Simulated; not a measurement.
**Te2Pt (Moncheite, P-3m1): from the cell to its phonons**

Wanted: phonon frequencies of Te2Pt (Moncheite, P-3m1) and what follows from them.

Calculated with an electronic-structure code; DFT PBEsol, scalar-relativistic, plane waves, PAW; PAW set soft_1.

**Measured values to reproduce.**

“Transport properties of semimetallic transition metal dichalcogenides” (2018, arxiv:1807.08227) reports for PtTe2, trigonal 1T, by single-crystal X-ray diffraction (small single crystal): lattice constant a 4.0257 Å [measurement temperature not stated]; lattice constant c 5.2235 Å [measurement temperature not stated].

“Experimental evidence of type-II Dirac fermions in PtSe2” (2017, arxiv:1703.04242) reports for PtTe2, CdI2-type (1T), by Raman spectroscopy (self-flux grown single crystal, 300 K): Raman mode (Eg, in-plane Te vibration) 110 cm⁻¹; Raman mode (A1g, out-of-plane Te vibration) 157 cm⁻¹.

This is a report of a sequence of runs, with most program output left out.

The database entry behind the starting cell differs from later determinations by our own check (about 0.4 % short, ideal inner coordinate), so it need not match the best structure at ambient conditions.

### Step 1. The structure

Symmetry: P-3m1, No. 164, trigonal system. The conventional cell has a = 4.010 Å, b = 4.010 Å, c = 5.201 Å, α = 90.00°, β = 90.00°, γ = 120.00°. Nearest to Te lie 3 Pt at 2.66 Å. Nearest to Pt lie 6 Te at 2.66 Å. Farther neighbours and most contacts between anions are not listed.

### Step 2. Rough relaxation

A rough relaxation comes first, because large forces or stress need no tight tolerances yet.

input.yaml reads:

```yaml
crystal:
  lattice:
    - [4.01, 0.0, 0.0]
    - [-2.005, 3.4727618692, 0.0]
    - [0.0, 0.0, 5.201]
  atoms:
    - { symbol: Te, position: [0.3333333333, 0.6666666667, 0.25] }
    - { symbol: Te, position: [0.6666666667, 0.3333333333, 0.75] }
    - { symbol: Pt, position: [0.0, 0.0, 0.0] }
kpoints:
  mp_grid: { grid: [6, 6, 4] }
hamiltonian:
  xc: pbesol
  pseudopotentials: { kind: paw, paw: { folder: soft_1 }, xc_functional: pbe }
scf:
  occupations: { method: gaussian, width: 0.1 }
output:
  forces: true
  stress: true
  eigenvalues: true
relax:
  adjacent_minimum: "off"
  f_tol: 0.05
  max_steps: 80
  cell: { stress_tol: 0.5 }
```

Run with:

```sh
dft run input.yaml --threads 4 --pin off --max-ram 8192MiB --backend cpu --events-out ev --progress --plain --runs-dir out
```

Elapsed: 11 s, on 4 threads of AMD EPYC (Zen 3), shared host; peak memory 0.42 GiB.

The steps of the relaxation:

```
step  energy less that of the first step (eV)  largest force component (eV/Å)  pressure (GPa)  volume (Å³)
   1                                   0.0000                          0.7887            4.01        72.43
   2                                   0.1580                          1.2667           -4.81        73.59
   3                                  -0.0484                          0.1979           -0.95        73.41
   4                                  -0.0522                          0.0184           -0.07        73.10
   5                                  -0.0524                          0.0185           -0.07        73.10
```

The log counts 1 steps on a newly chosen plane-wave basis, not all of them marked here; energy and pressure can jump at such steps. Relaxation step 2 was tried and not accepted.

The run keeps the 12 symmetry operations that it works with, so distortions that break them were not tested.

```
conventional cell, symmetrised  before  after  change
                         a (Å)   4.010  4.038  +0.7 %
                         b (Å)   4.010  4.038  +0.7 %
                         c (Å)   5.201  5.177  -0.5 %
              volume (Å³/atom)   24.14  24.37  +0.9 %
```

The atoms that moved most (Å, as changes of fractional coordinates times the final cell):

```
atom     dx     dy      dz  length
 Te2  0.000  0.000  -0.057   0.057
 Te1  0.000  0.000   0.057   0.057
```

The relaxed structure:

```xyz
3
Lattice="4.0381 0.0000 0.0000 -2.0190 3.4971 0.0000 0.0000 0.0000 5.1766" Properties=species:S:1:pos:R:3 pbc="T T T"
Te    0.0000    2.3314    1.3511
Te    2.0190    1.1657    3.8255
Pt    0.0000    0.0000    0.0000
```

Numbers from this step:

```
pressure          : -0.07081 GPa
volume per atom   : 24.37 Å³
gap on the k-mesh : 0 eV
```

In this step the volume went from 24.14 to 24.37 Å³/atom.

### Step 3. Relaxation

Harmonic phonons are second derivatives at a point where the forces vanish, and they are wanted at zero stress, so atoms and cell are relaxed first.

input.yaml, the sections that differ from step 2:

```yaml
crystal:
  lattice:
    - [4.0380505046, 0.0, 0.0]
    - [-2.0190252523, 3.4970543187, 0.0]
    - [0.0, 0.0, 5.1766039867]
  atoms:
    - { symbol: Te, position: [0.3333333333, 0.6666666667, 0.2609995097] }
    - { symbol: Te, position: [0.6666666667, 0.3333333333, 0.7390004903] }
    - { symbol: Pt, position: [0.0, 0.0, 0.0] }
kpoints:
  mp_grid: { grid: [15, 15, 10] }
output:
  forces: true
  stress: true
  eigenvalues: true
  write_density: true
  write_potential: true
  elf: true
  volumetric_format: npy
relax:
  adjacent_minimum: "off"
  f_tol: 0.005
  max_steps: 80
  cell: { stress_tol: 0.05 }
# hamiltonian, scf: as in step 2
```

Elapsed: 63 s, on 4 threads; peak memory 0.72 GiB.

Relaxation path:

```
step  energy less that of the first step (eV)  largest force component (eV/Å)  pressure (GPa)  volume (Å³)
   1                                   0.0000                          0.0050           -0.07        73.10
   2                                  -0.0006                          0.0291            0.08        72.57
   3                                   0.0007                          0.0870            0.04        72.89
   4                                  -0.0007                          0.0004           -0.01        72.78
  5*                                  -0.0006                          0.0003           -0.01        72.78
```

Relaxation steps marked * repeat the geometry before them on a plane-wave basis chosen anew for their cell, so energy and pressure can jump there. Relaxation step 3 was tried and not accepted.

Forces are held to the 12 operations that the run works with; a distortion that breaks them can't arise in this run.

```
conventional cell, symmetrised  before  after  change
                         a (Å)   4.038  4.044  +0.2 %
                         b (Å)   4.038  4.044  +0.2 %
                         c (Å)   5.177  5.138  -0.7 %
              volume (Å³/atom)   24.37  24.26  -0.4 %
```

Final coordinates:

```xyz
3
Lattice="4.0442 0.0000 0.0000 -2.0221 3.5024 0.0000 0.0000 0.0000 5.1381" Properties=species:S:1:pos:R:3 pbc="T T T"
Te    0.0000    2.3349    1.3464
Te    2.0221    1.1675    3.7918
Pt    0.0000    0.0000    0.0000
```

This step gave:

```yaml
pressure: -0.007879 GPa
volume_per_atom: 24.26 Å³
```

Valence density in the ac plane at fractional y = 0.333, with atoms of Te within 0.2 Å of it. It is the smooth field of the valence electrons, not physical close to the nuclei.

Ten steps, logarithmic in the rise over the least value, from '_' (0 e/Å³) to '@' (16 e/Å³), each cell a mean:
```
::::::::::....::::::::::::..
....::::..::::--======--::::
..........::--==##%%##++--::
..........::--**%%@@@@##==::
..______..::--**@@@@@@##==::
..______....--++##%%%%**--::
__________..::--==++++==::..
__________....::::----::....
____________..............__
__........__________________
............________________
..::::::....______________..
..::::::::..______________..
::::::::::..______________..
::::::::::..______________..
::::::::::....__________....
::::::::::..................
```
Columns run along a (4.0 Å), rows up along c (5.1 Å). Atoms in or near the plane, at fractional coordinates: Te at (0.67, 0.74).

Electrostatic potential energy in the ac plane at fractional y = 0.333, with atoms of Te within 0.2 Å of it. With pseudopotentials it is smooth inside the atoms' cores, unlike the true potential.

Ten even steps from '0' (-20 eV) to '9' (17 eV), each cell a mean:
```
88888987656788
98889874100368
89999840243037
89999720798216
89999720899306
99999830364027
99999863000168
99999987545689
99999999888899
99999999999999
88888999999999
88778999999999
87778899999999
88778999999999
88888999999999
88788999999999
88788999888999
```
Columns run along a (4.0 Å; values clipped at the 3rd and 97th percentile), rows up along c (5.1 Å). Atoms in or near the plane, at fractional coordinates: Te at (0.67, 0.74).

ELF in the ac plane at fractional y = 0.333, with atoms of Te within 0.2 Å of it. It is the smooth field of the valence electrons, not physical close to the nuclei.

Ten even steps from '_' (0.02) to '@' (0.66), each cell a mean:
```
============******++******++
==========**##**++==++**####
**==----++####++::..::==**##
**==::--**##**--______::**##
**--..::++##**--______::**##
++::__..==####++::....==##%%
==..____--**%%%%**++**##%%%%
::......::==%%@@@@%%@@@@%%++
::--==--::::==##@@@@@@%%++--
==**####++--::--==++++--::::
**%%%%%%##==::............--
##%%%%%%##**::..________::==
##%%%%%%%%**--..________::++
##%%%%%%##**--..________::==
**######**++::..________::==
==++++++====::::........::--
==========------========----
```
Columns run along a (4.0 Å), rows up along c (5.1 Å). Atoms in or near the plane, at fractional coordinates: Te at (0.67, 0.74).

In this step the volume went from 24.37 to 24.26 Å³/atom.

### Step 4. Tight relaxation

Phonons need a cell at rest on their own settings, so the relaxation is repeated with tight tolerances on forces and stress, using the mesh and the filling of the phonon run that follows.

input.yaml, the sections that differ from step 3:

```yaml
crystal:
  lattice:
    - [4.044230411, 0.0, 0.0]
    - [-2.0221152055, 3.5024062747, 0.0]
    - [0.0, 0.0, 5.1381498189]
  atoms:
    - { symbol: Te, position: [0.3333333333, 0.6666666667, 0.2620343794] }
    - { symbol: Te, position: [0.6666666667, 0.3333333333, 0.7379656206] }
    - { symbol: Pt, position: [0.0, 0.0, 0.0] }
scf:
  occupations: { method: methfessel_paxton, width: 0.2 }
output:
  forces: true
  stress: true
  eigenvalues: true
relax:
  adjacent_minimum: "off"
  f_tol: 0.001
  max_steps: 60
  cell: { stress_tol: 0.01 }
# kpoints, hamiltonian: as in step 3
```

Wall time 54 s (4 threads); peak memory 0.72 GiB.

Little changed from the start: no atom moved by 0.005 Å and no cell edge by 0.1 %.

Numbers from this step:

```
pressure : -1.96e-4 GPa
```

The largest force component left is 0.012 meV/Å and the pressure is 0.000 GPa, within the tolerances set. The cell now holds 24.26 Å³/atom.

### Step 5. Zone-centre response

The zone centre is the only wavevector solved here; it holds the modes that light can see, as far as symmetry allows. No field response is asked, since the mesh shows no gap.

input.yaml, the sections that differ from step 4:

```yaml
crystal:
  lattice:
    - [4.0442821069, 0.0, 0.0]
    - [-2.0221410535, 3.5024510447, 0.0]
    - [0.0, 0.0, 5.1381840188]
  atoms:
    - { symbol: Te, position: [0.3333333333, 0.6666666667, 0.2619605246] }
    - { symbol: Te, position: [0.6666666667, 0.3333333333, 0.7380394754] }
    - { symbol: Pt, position: [0.0, 0.0, 0.0] }
output:
  eigenvalues: true
phonons:
  method: dfpt
# kpoints, hamiltonian, scf: as in step 4
# relax: removed
```

Run time: 4.7 min. Hardware: 4 threads; peak memory 3.7 GiB.

This step gave:

```
sum-rule residual before enforcement                    : 3.41e-5 eV/Å²
point group                                             : -3m
highest optical mode at the zone centre (no LO-TO term) : 170.2 cm⁻¹
lowest optical zone-centre mode                         : 105.4 cm⁻¹
```

Patterns of degenerate modes are one choice out of their space. The modes at Γ (shares of kinetic energy by element, %):

```
mode  frequency (cm⁻¹)  symmetry  Te %  Pt %
   1               0.0  acoustic    57    43
   2               0.0  acoustic    57    43
   3               0.0  acoustic    57    43
   4             105.4        Eg   100     0
   5             105.4        Eg   100     0
   6             152.3       A1g   100     0
   7             161.5       A2u    43    57
   8             170.2        Eu    43    57
   9             170.2        Eu    43    57
```

Displacements in mode 4 (105.4 cm⁻¹), the largest set to 1:
```
Te1  1.00  0.00  0.00
Te2 -1.00  0.00  0.00
Pt3  0.00  0.00  0.00
```

Displacements in mode 8 (170.2 cm⁻¹), the largest set to 1:
```
Te1 -0.76  0.00  0.00
Te2 -0.76  0.00  0.00
Pt3  1.00  0.00  0.00
```

Before it was imposed, the acoustic sum rule was missed by 3.4e-5 eV/Å². Small misses are needed for a sound result but don't prove that mesh and cutoff are converged. The lowest optical mode is real, 105 cm⁻¹.

### Step 6. Summary of results

```json
{
  "space group after relaxation (within 0.01 Å)": "P-3m1",
  "volume per atom": "24.3 Å³",
  "electronic character": "no gap on this mesh",
  "highest optical mode at the zone centre (no LO-TO term)": "170 cm⁻¹",
  "lowest optical zone-centre mode": "105 cm⁻¹",
  "imaginary modes at Γ (the only wavevector solved)": "none"
}
```

In words: The structure is stable against zone-centre distortions, since no mode there is imaginary; other wavevectors were not solved, so zone-boundary instabilities are untested. The optical modes at Γ span 105 to 170 cm⁻¹. No dispersion was computed. With no gap, or one that is small against the smearing, the frequencies hang on the k mesh and the smearing, most of all near Kohn anomalies. Spin-orbit coupling is left out, which can matter for the heavy elements here. The PAW files were made for PBE and serve the other functionals too. These are harmonic frequencies at zero temperature: anharmonic shifts, linewidths and thermal expansion are left out.

Comparison with the measured values:

| quantity | measured | PBEsol, PAW; PAW set soft_1 |
| --- | --- | --- |
| lattice constant a (Å) | 4.0257 | 4.044 (+0.5 %) |
| lattice constant c (Å) | 5.2235 | 5.138 (-1.6 %) |
| Raman mode, Eg, in-plane Te vibration (cm⁻¹) | 110 | 105 (-4.2 %) |
| Raman mode, A1g, out-of-plane Te … (cm⁻¹) | 157 | 152 (-3.0 %) |

Measured values from arxiv:1807.08227 (2018) and arxiv:1703.04242 (2017).

**Verdict.** The lattice constant a is off by +0.5 %: good agreement. The lattice constant c is off by -1.6 %: fair agreement. The Raman mode is off by -4.2 %: fair agreement. The Raman mode is off by -3.0 %: fair agreement. The grades are ours: good and fair within 0.7 and 1.5 % for the lattice constant a, 0.8 and 2 % for the lattice constant c and 3 and 7 % for the Raman mode. For lattice constants and Raman mode the calculation has a static lattice, without zero-point motion or thermal expansion (measured at up to 300 K).

[Logs are printed without paths, hosts, clocks, repeated set-up lines and the standing remarks that a program may print on its own settings, such as how far it seeks lower states.]

[Hosts, paths, dates, database ids (printed as entryN), source tags and the programs' standing remarks are cut or masked in the printed files.]
